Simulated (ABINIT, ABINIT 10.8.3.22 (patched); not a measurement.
# Completion of the band sum in GW: InP (F-43m)

Can a closure trick stand in for empty bands in GW on InP (F-43m)?

Main program and level: ABINIT 10.8.3.22 (patched build); LDA and many-body steps on it, plane waves.

The database entry behind the starting cell differs from later determinations by our own check (0.1 to 0.3 % short, probably kX units), so it need not match the best structure at ambient conditions.

## 1. The structure

It takes space group F-43m (No. 216, cubic). Conventional cell: a = 5.861 Å, b = 5.861 Å, c = 5.861 Å, α = 90.00°, β = 90.00°, γ = 90.00°. Nearest to In lie 4 P at 2.54 Å. Nearest to P lie 4 In at 2.54 Å. Farther neighbours are not listed.

Structure file:

```cif
data_structure
_symmetry_space_group_name_H-M 'F-43m'
_symmetry_Int_Tables_number 216
_cell_length_a 5.8610
_cell_length_b 5.8610
_cell_length_c 5.8610
_cell_angle_alpha 90.000
_cell_angle_beta 90.000
_cell_angle_gamma 90.000
_cell_volume 201.33
loop_
_atom_site_label
_atom_site_type_symbol
_atom_site_symmetry_multiplicity
_atom_site_Wyckoff_symbol
_atom_site_fract_x
_atom_site_fract_y
_atom_site_fract_z
_atom_site_occupancy
In1 In 4 a 0.00000 0.00000 0.00000 1
P1 P 4 d 0.25000 0.25000 0.75000 1
```

The cell and positions come from the Crystallography Open Database and are kept as given unless a step says otherwise.

## 2. Empty states on the mesh, 4×4×4 mesh, 51 bands

This step: ABINIT 10.8.3.22 (patched build); DFT, LDA, plane waves, norm-conserving pseudopotentials.

The sums over transitions need many empty states on a uniform mesh; this step solves for them.

Contents of run.abi:

```
acell 3*1.0 Angstrom
rprim 
  0.000000000000 2.930500000000 2.930500000000
  2.930500000000 -0.000000000000 2.930500000000
  2.930500000000 2.930500000000 0.000000000000
ntypat 2
znucl 49 15
natom 2
typat 1 2
xred 
  0.000000000000 0.000000000000 0.000000000000
  0.250000000000 0.250000000000 0.250000000000
pp_dirpath "pseudos"
pseudos "In.upf, P.upf"
ecut 31
ngkpt 4 4 4
nshiftk 1
shiftk 0 0 0
kptopt 1
chksymbreak 0
iscf -2
irdden 1
istwfk *1
nband 51
nbdbuf 4
tolwfr 1e-09
nstep 60
prtvol 0
indata_prefix "in"
outdata_prefix "out"
tmpdata_prefix "tmp"
```

Launch:

```sh
> abinit run.abi > log
```

Numbers of over 12 decimals in the logs are rounded to 6 here.

Log:

```text
.Version 10.8.3.22 of ABINIT. v10.8.2 released Aug 2026.

 Symmetries : space group F-4 3 m (#216); Bravais cF (face-center cubic)
[... echo of the input left out ...]
== DATASET  1 ==================================================================
-   mpi_nproc: 1, omp_nthreads: -1 (-1 if OMP is not activated)

--- !DatasetInfo
iteration_state: {dtset: 1, }
dimensions: {natom: 2, nkpt: 8, mband: 51, nsppol: 1, nspinor: 1, nspden: 1, mpw: 2826, }
cutoff_energies: {ecut:  31.0, pawecutdg:  -1.0, }
[...]
1.37132    1.39591    1.39591    1.43224    1.43224    1.43224    1.45662    1.52785
   1.52785    1.52785    1.56972    1.56972    1.56972    1.58743    1.58743    1.58743
   1.63113    1.63119    1.63205
 prteigrs : prtvol=0 or 1, do not print more k-points.

== END DATASET(S) ==============================================================
================================================================================

 -outvars: echo values of variables after computation  --------
            nband          51
             nkpt           8
          spgroup         216
 [... the other variables as echoed above ...]

 Calculation completed.
```

It took 34 s on 1 MPI rank of Intel Xeon Platinum 8259CL at 2.50GHz (Skylake/Cascade Lake), shared host; peak memory 0.08 GiB.

This step gave:

* gap: 0.4833 eV
* k of the valence top: 0, 0, 0
* k of the conduction bottom: 0, 0, 0
* least direct gap: 0.4833 eV
* k points computed: 8
* lowest point of the top converged band, above the valence top: 38.78 eV

On this mesh the gap is 0.483 eV.

The density comes from a self-consistent run that is not shown.

## 3. Screening, 4×4×4 mesh, 47 bands, screening to 122.5 eV

The RPA dielectric matrix is built and inverted for each q.

This step: RPA screening on LDA, plane waves, norm-conserving pseudopotentials.

Edit run.abi of step 2 so:

```diff
@@ -20,10 +20,11 @@
 chksymbreak 0
-iscf -2
-irdden 1
 istwfk *1
-nband 51
-nbdbuf 4
-tolwfr 1e-09
-nstep 60
-prtvol 0
+occopt 1
+irdwfk 1
+optdriver 3
+nband 47
+ecuteps 4.5
+inclvkb 2
+awtr 1
+symchi 1
 indata_prefix "in"
```

Launch:

```sh
> abinit run.abi > log
```

Log:

```text
.Version 10.8.3.22 of ABINIT. v10.8.2 released Aug 2026.

 Symmetries : space group F-4 3 m (#216); Bravais cF (face-center cubic)
[... echo of the input left out ...]
== DATASET  1 ==================================================================
-   mpi_nproc: 1, omp_nthreads: -1 (-1 if OMP is not activated)

--- !DatasetInfo
iteration_state: {dtset: 1, }
dimensions: {natom: 2, nkpt: 8, mband: 47, nsppol: 1, nspinor: 1, nspden: 1, mpw: 2826, }
cutoff_energies: {ecut:  31.0, pawecutdg:  -1.0, }
electrons: {nelect:   1.80000000E+01, charge:   0.00000000E+00, occopt:   1.00000000E+00, tsmear:   1.00000000E-02, }

 SCREENING: Calculation of the susceptibility and dielectric matrices

 Based on a program developped by R.W. Godby, V. Olevano, G. Onida, and L. Reining.
 Incorporated in ABINIT by V. Olevano, G.-M. Rignanese, and M. Torrent.
.Using double precision arithmetic ; gwpc =  8

[... cell and pseudopotentials left out ...]
--------------------------------------------------------------------------------

 ==== K-mesh for the wavefunctions ====
 Number of points in the irreducible wedge :     8
[... list of points left out ...]
 Together with 24 symmetry operations and time-reversal symmetry
 yields    64 points in the full Brillouin Zone.

 ==== Q-mesh for the screening function ====
 Number of points in the irreducible wedge :     8
[... list of points left out ...]
 Together with 24 symmetry operations and time-reversal symmetry
 yields    64 points in the full Brillouin Zone.

 setmesh: FFT mesh size selected  =    27x   27x   27
          total number of points  =        19683

 vcoul_init : cutoff-mode = AUXILIARY_FUNCTION
 q-points for optical limit:   1
     1)      0.000010    0.000020    0.000030

- screening: taking advantage of time-reversal symmetry
- Maximum band index for partially occupied states nbvw = 9
- Remaining bands to be divided among processors   nbcw = 38
- Number of bands treated by each node ~38

 Number of electrons calculated from density =   18.0000; Expected =   18.0000
 average of density, n =  0.052993
 r_s =    1.6516
 omega_plasma =   22.2058 [eV]

 calculating chi0 at frequencies [eV] :
  1    0.000000E+00    0.000000E+00
  2    0.000000E+00    2.220578E+01

--------------------------------------------------------------------------------
  q-point number  1        q = ( 0.000000, 0.000000, 0.000000) [r.l.u.]
--------------------------------------------------------------------------------
[... chi0 elements left out ...]
 For q-point:  0.000010 0.000020 0.000030
  dielectric constant = 105.0358
  dielectric constant without local fields = 111.7082

  Average fulfillment of the sum rule on Im[epsilon] for q-point    1 :     50.74  [%]
[... wings left out ...]
  q-point number  2        q = ( 0.250000, 0.000000, 0.000000) [r.l.u.]
--------------------------------------------------------------------------------
[... chi0 elements left out ...]
  Average fulfillment of the sum rule on Im[epsilon] for q-point    2 :     73.04  [%]

 [... 6 further q-points ...]
```

The job ended after 27 s (1 MPI rank; peak memory 0.2 GiB).

This step gave:

```
ε∞ with local fields, on this mesh, along the program's q direction : 105.0
the same without local fields                                       : 111.7
plasma frequency                                                    : 22.21 eV
plane waves in the screening matrix                                 : 169
```

Local fields lower ε∞ by 6 %. The value itself is an artefact of the mesh, where one narrow direct gap carries too much weight.

## 4. 47 bands

The self-energy is evaluated for the states that the input lists, and the levels follow from it, in one-shot runs by the linearised quasiparticle equation.

This step: G0W0 on LDA, plane waves, norm-conserving pseudopotentials.

Edit run.abi of step 3 so:

```diff
@@ -23,8 +23,15 @@
 irdwfk 1
-optdriver 3
+optdriver 4
 nband 47
+gwcalctyp 0
+ecutsigx 31
+symsigma 1
+nkptgw 1
+kptgw 
+  0.0000000000 0.0000000000 0.0000000000
+bdgw 
+  7 13
 ecuteps 4.5
-inclvkb 2
-awtr 1
-symchi 1
+irdscr 1
+ppmodel 1
 indata_prefix "in"
```

Launch:

```sh
> abinit run.abi > log
```

Log:

```text
.Version 10.8.3.22 of ABINIT. v10.8.2 released Aug 2026.

 Symmetries : space group F-4 3 m (#216); Bravais cF (face-center cubic)
[... echo of the input left out ...]
== DATASET  1 ==================================================================
-   mpi_nproc: 1, omp_nthreads: -1 (-1 if OMP is not activated)

--- !DatasetInfo
iteration_state: {dtset: 1, }
dimensions: {natom: 2, nkpt: 8, mband: 47, nsppol: 1, nspinor: 1, nspden: 1, mpw: 2826, }
cutoff_energies: {ecut:  31.0, pawecutdg:  -1.0, }
electrons: {nelect:   1.80000000E+01, charge:   0.00000000E+00, occopt:   1.00000000E+00, tsmear:   1.00000000E-02, }

 SIGMA: Calculation of the GW corrections

 Based on a program developped by R.W. Godby, V. Olevano, G. Onida, and L. Reining.
 Incorporated in ABINIT by V. Olevano, G.-M. Rignanese, and M. Torrent.
.Using double precision arithmetic ; gwpc =  8

[... cell and pseudopotentials left out ...]
--------------------------------------------------------------------------------

 ==== K-mesh for the wavefunctions ====
 Number of points in the irreducible wedge :     8
[... list of points left out ...]
 Together with 24 symmetry operations and time-reversal symmetry
 yields    64 points in the full Brillouin Zone.

 ==== Q-mesh for screening function ====
 Number of points in the irreducible wedge :     8
[... list of points left out ...]
 Together with 24 symmetry operations and time-reversal symmetry
 yields    64 points in the full Brillouin Zone.

 vcoul_init : cutoff-mode = AUXILIARY_FUNCTION
 q-points for optical limit:   1
     1)      0.000010    0.000020    0.000030
 setmesh: FFT mesh size selected  =    40x   40x   40
          total number of points  =        64000

 Number of electrons calculated from density =   18.0000; Expected =   18.0000
 average of density, n =  0.052993
 r_s =    1.6516
 omega_plasma =   22.2058 [eV]

 === KS Band Gaps ===
  >>>> For spin  1
   Minimum direct gap =   0.4832 [eV], located at k-point      :   0.0000  0.0000  0.0000
   Fundamental gap    =   0.4832 [eV], Top of valence bands at :   0.0000  0.0000  0.0000
                                       Bottom of conduction at :   0.0000  0.0000  0.0000
 SIGMA fundamental parameters:
 PLASMON POLE MODEL  1
 number of plane-waves for SigmaX                 2741
 number of plane-waves for SigmaC and W            169
 number of plane-waves for wavefunctions          2741
 number of bands                                    47
 number of independent spin polarizations            1
 number of spinorial components                      1
 number of k-points in IBZ                           8
 number of q-points in IBZ                           8
 number of symmetry operations                      24
 number of k-points in BZ                           64
 number of q-points in BZ                           64
 number of frequencies for dSigma/dE                 9
 frequency step for dSigma/dE [eV]                0.25
 number of omega for Sigma on real axis              0
 max omega for Sigma on real axis  [eV]           0.00
 zcut for avoiding poles [eV]                     0.10

 EPSILON^-1 parameters (SCR file):
 dimension of the eps^-1 matrix on file            169
 dimension of the eps^-1 matrix used               169
 number of plane-waves for wavefunctions          2741
 number of bands                                    47
 number of q-points in IBZ                           8
 number of frequencies                               2
 number of real frequencies                          1
 number of imag frequencies                          1

 matrix elements of self-energy operator (all in [eV])

 Perturbative Calculation

--- !SelfEnergy_ee
iteration_state: {dtset: 1, }
kpoint     : [   0.000,    0.000,    0.000, ]
spin       : 1
KS_gap     :    0.483
QP_gap     :    0.947
Delta_QP_KS:    0.464
data: !SigmaeeData |
     Band     E0 <VxcDFT>   SigX SigC(E0)      Z dSigC/dE  Sig(E)    E-E0       E
        7   4.304 -12.469 -14.141   1.632   0.772  -0.295 -12.500  -0.031   4.273
        8   4.304 -12.469 -14.141   1.632   0.772  -0.295 -12.500  -0.031   4.273
        9   4.304 -12.469 -14.141   1.632   0.772  -0.295 -12.500  -0.031   4.273
       10   4.788 -11.577  -7.635  -3.391   0.785  -0.274 -11.144   0.433   5.220
       11   8.264 -10.509  -6.421  -3.655   0.790  -0.266 -10.167   0.342   8.607
       12   8.264 -10.509  -6.421  -3.655   0.790  -0.266 -10.167   0.342   8.607
       13   8.264 -10.509  -6.421  -3.655   0.790  -0.266 -10.167   0.342   8.607

== END DATASET(S) ==============================================================
================================================================================

 -outvars: echo values of variables after computation  --------
           etotal      0.0000000000E+00
            nband          47
             nkpt           8
          spgroup         216
 [... the other variables as echoed above ...]

 Calculation completed.
```

Run time: 7.6 s. Hardware: 1 MPI rank; peak memory 0.21 GiB.

Numbers from this step:

```
G0W0 gap on the points computed              : 0.9470 eV
starting gap on the mesh                     : 0.4833 eV
k of the valence top                         : 0, 0, 0
k of the conduction bottom                   : 0, 0, 0
Z at the valence top                         : 0.772
Z at the conduction bottom                   : 0.785
least direct G0W0 gap on the computed points : 0.9470 eV
```

The gap on the mesh goes from 0.48 eV to 0.95 eV, a correction of +0.46 eV.

## 5. Screening, 4×4×4 mesh, 17 bands, screening to 122.5 eV

This step: RPA screening on LDA, plane waves, norm-conserving pseudopotentials.

Edit run.abi of step 4 so:

```diff
@@ -23,15 +23,8 @@
 irdwfk 1
-optdriver 4
-nband 47
-gwcalctyp 0
-ecutsigx 31
-symsigma 1
-nkptgw 1
-kptgw 
-  0.0000000000 0.0000000000 0.0000000000
-bdgw 
-  7 13
+optdriver 3
+nband 17
 ecuteps 4.5
-irdscr 1
-ppmodel 1
+inclvkb 2
+awtr 1
+symchi 1
 indata_prefix "in"
```

Launch:

```sh
> abinit run.abi > log
```

Log:

```text
.Version 10.8.3.22 of ABINIT. v10.8.2 released Aug 2026.

 Symmetries : space group F-4 3 m (#216); Bravais cF (face-center cubic)
[... echo of the input left out ...]
== DATASET  1 ==================================================================
-   mpi_nproc: 1, omp_nthreads: -1 (-1 if OMP is not activated)

--- !DatasetInfo
iteration_state: {dtset: 1, }
dimensions: {natom: 2, nkpt: 8, mband: 17, nsppol: 1, nspinor: 1, nspden: 1, mpw: 2826, }
cutoff_energies: {ecut:  31.0, pawecutdg:  -1.0, }
electrons: {nelect:   1.80000000E+01, charge:   0.00000000E+00, occopt:   1.00000000E+00, tsmear:   1.00000000E-02, }

 SCREENING: Calculation of the susceptibility and dielectric matrices

 Based on a program developped by R.W. Godby, V. Olevano, G. Onida, and L. Reining.
 Incorporated in ABINIT by V. Olevano, G.-M. Rignanese, and M. Torrent.
.Using double precision arithmetic ; gwpc =  8

[... cell and pseudopotentials left out ...]
--------------------------------------------------------------------------------

 ==== K-mesh for the wavefunctions ====
 Number of points in the irreducible wedge :     8
[... list of points left out ...]
 Together with 24 symmetry operations and time-reversal symmetry
 yields    64 points in the full Brillouin Zone.

 ==== Q-mesh for the screening function ====
 Number of points in the irreducible wedge :     8
[... list of points left out ...]
 Together with 24 symmetry operations and time-reversal symmetry
 yields    64 points in the full Brillouin Zone.

 setmesh: FFT mesh size selected  =    27x   27x   27
          total number of points  =        19683

 vcoul_init : cutoff-mode = AUXILIARY_FUNCTION
 q-points for optical limit:   1
     1)      0.000010    0.000020    0.000030

- screening: taking advantage of time-reversal symmetry
- Maximum band index for partially occupied states nbvw = 9
- Remaining bands to be divided among processors   nbcw = 8
- Number of bands treated by each node ~8

 Number of electrons calculated from density =   18.0000; Expected =   18.0000
 average of density, n =  0.052993
 r_s =    1.6516
 omega_plasma =   22.2058 [eV]

 calculating chi0 at frequencies [eV] :
  1    0.000000E+00    0.000000E+00
  2    0.000000E+00    2.220578E+01

--------------------------------------------------------------------------------
  q-point number  1        q = ( 0.000000, 0.000000, 0.000000) [r.l.u.]
--------------------------------------------------------------------------------
[... chi0 elements left out ...]
 For q-point:  0.000010 0.000020 0.000030
  dielectric constant = 103.6525
  dielectric constant without local fields = 111.5875

  Average fulfillment of the sum rule on Im[epsilon] for q-point    1 :     13.68  [%]
[... wings left out ...]
  q-point number  2        q = ( 0.250000, 0.000000, 0.000000) [r.l.u.]
--------------------------------------------------------------------------------
[... chi0 elements left out ...]
  Average fulfillment of the sum rule on Im[epsilon] for q-point    2 :     39.85  [%]

 [... 6 further q-points ...]
```

Run time: 7.7 s. Hardware: 1 MPI rank; peak memory 0.14 GiB.

This step gave:

```
ε∞ with local fields, on this mesh, along the program's q direction : 103.7
the same without local fields                                       : 111.6
plasma frequency                                                    : 22.21 eV
plane waves in the screening matrix                                 : 169
```

(Continued in part 2 of 2.)

[Paths, hosts, dates, memory and timing lines, banners, echoed tables and standing remarks are left out of the program output.]

[Logs are printed without paths, hosts, clocks, repeated set-up lines and the standing remarks that a program may print on its own settings, such as how far it seeks lower states.]

[Runs of the session that timed out or met a known fault of the program may be left out.]

[Hosts, paths, dates, database ids (printed as entryN), source tags and the programs' standing remarks are cut or masked in the printed files.]

[G0W0 gaps are taken among the corrected bands and points alone; a level outside them can change the order at an edge.]

[Where the unnamed code stands beside ABINIT at settings called matched, ABINIT's density can come from a denser mesh and the files from another edition; pairs whose starting gaps differed by over 0.03 eV were left out, so agreement reads better than it is.]
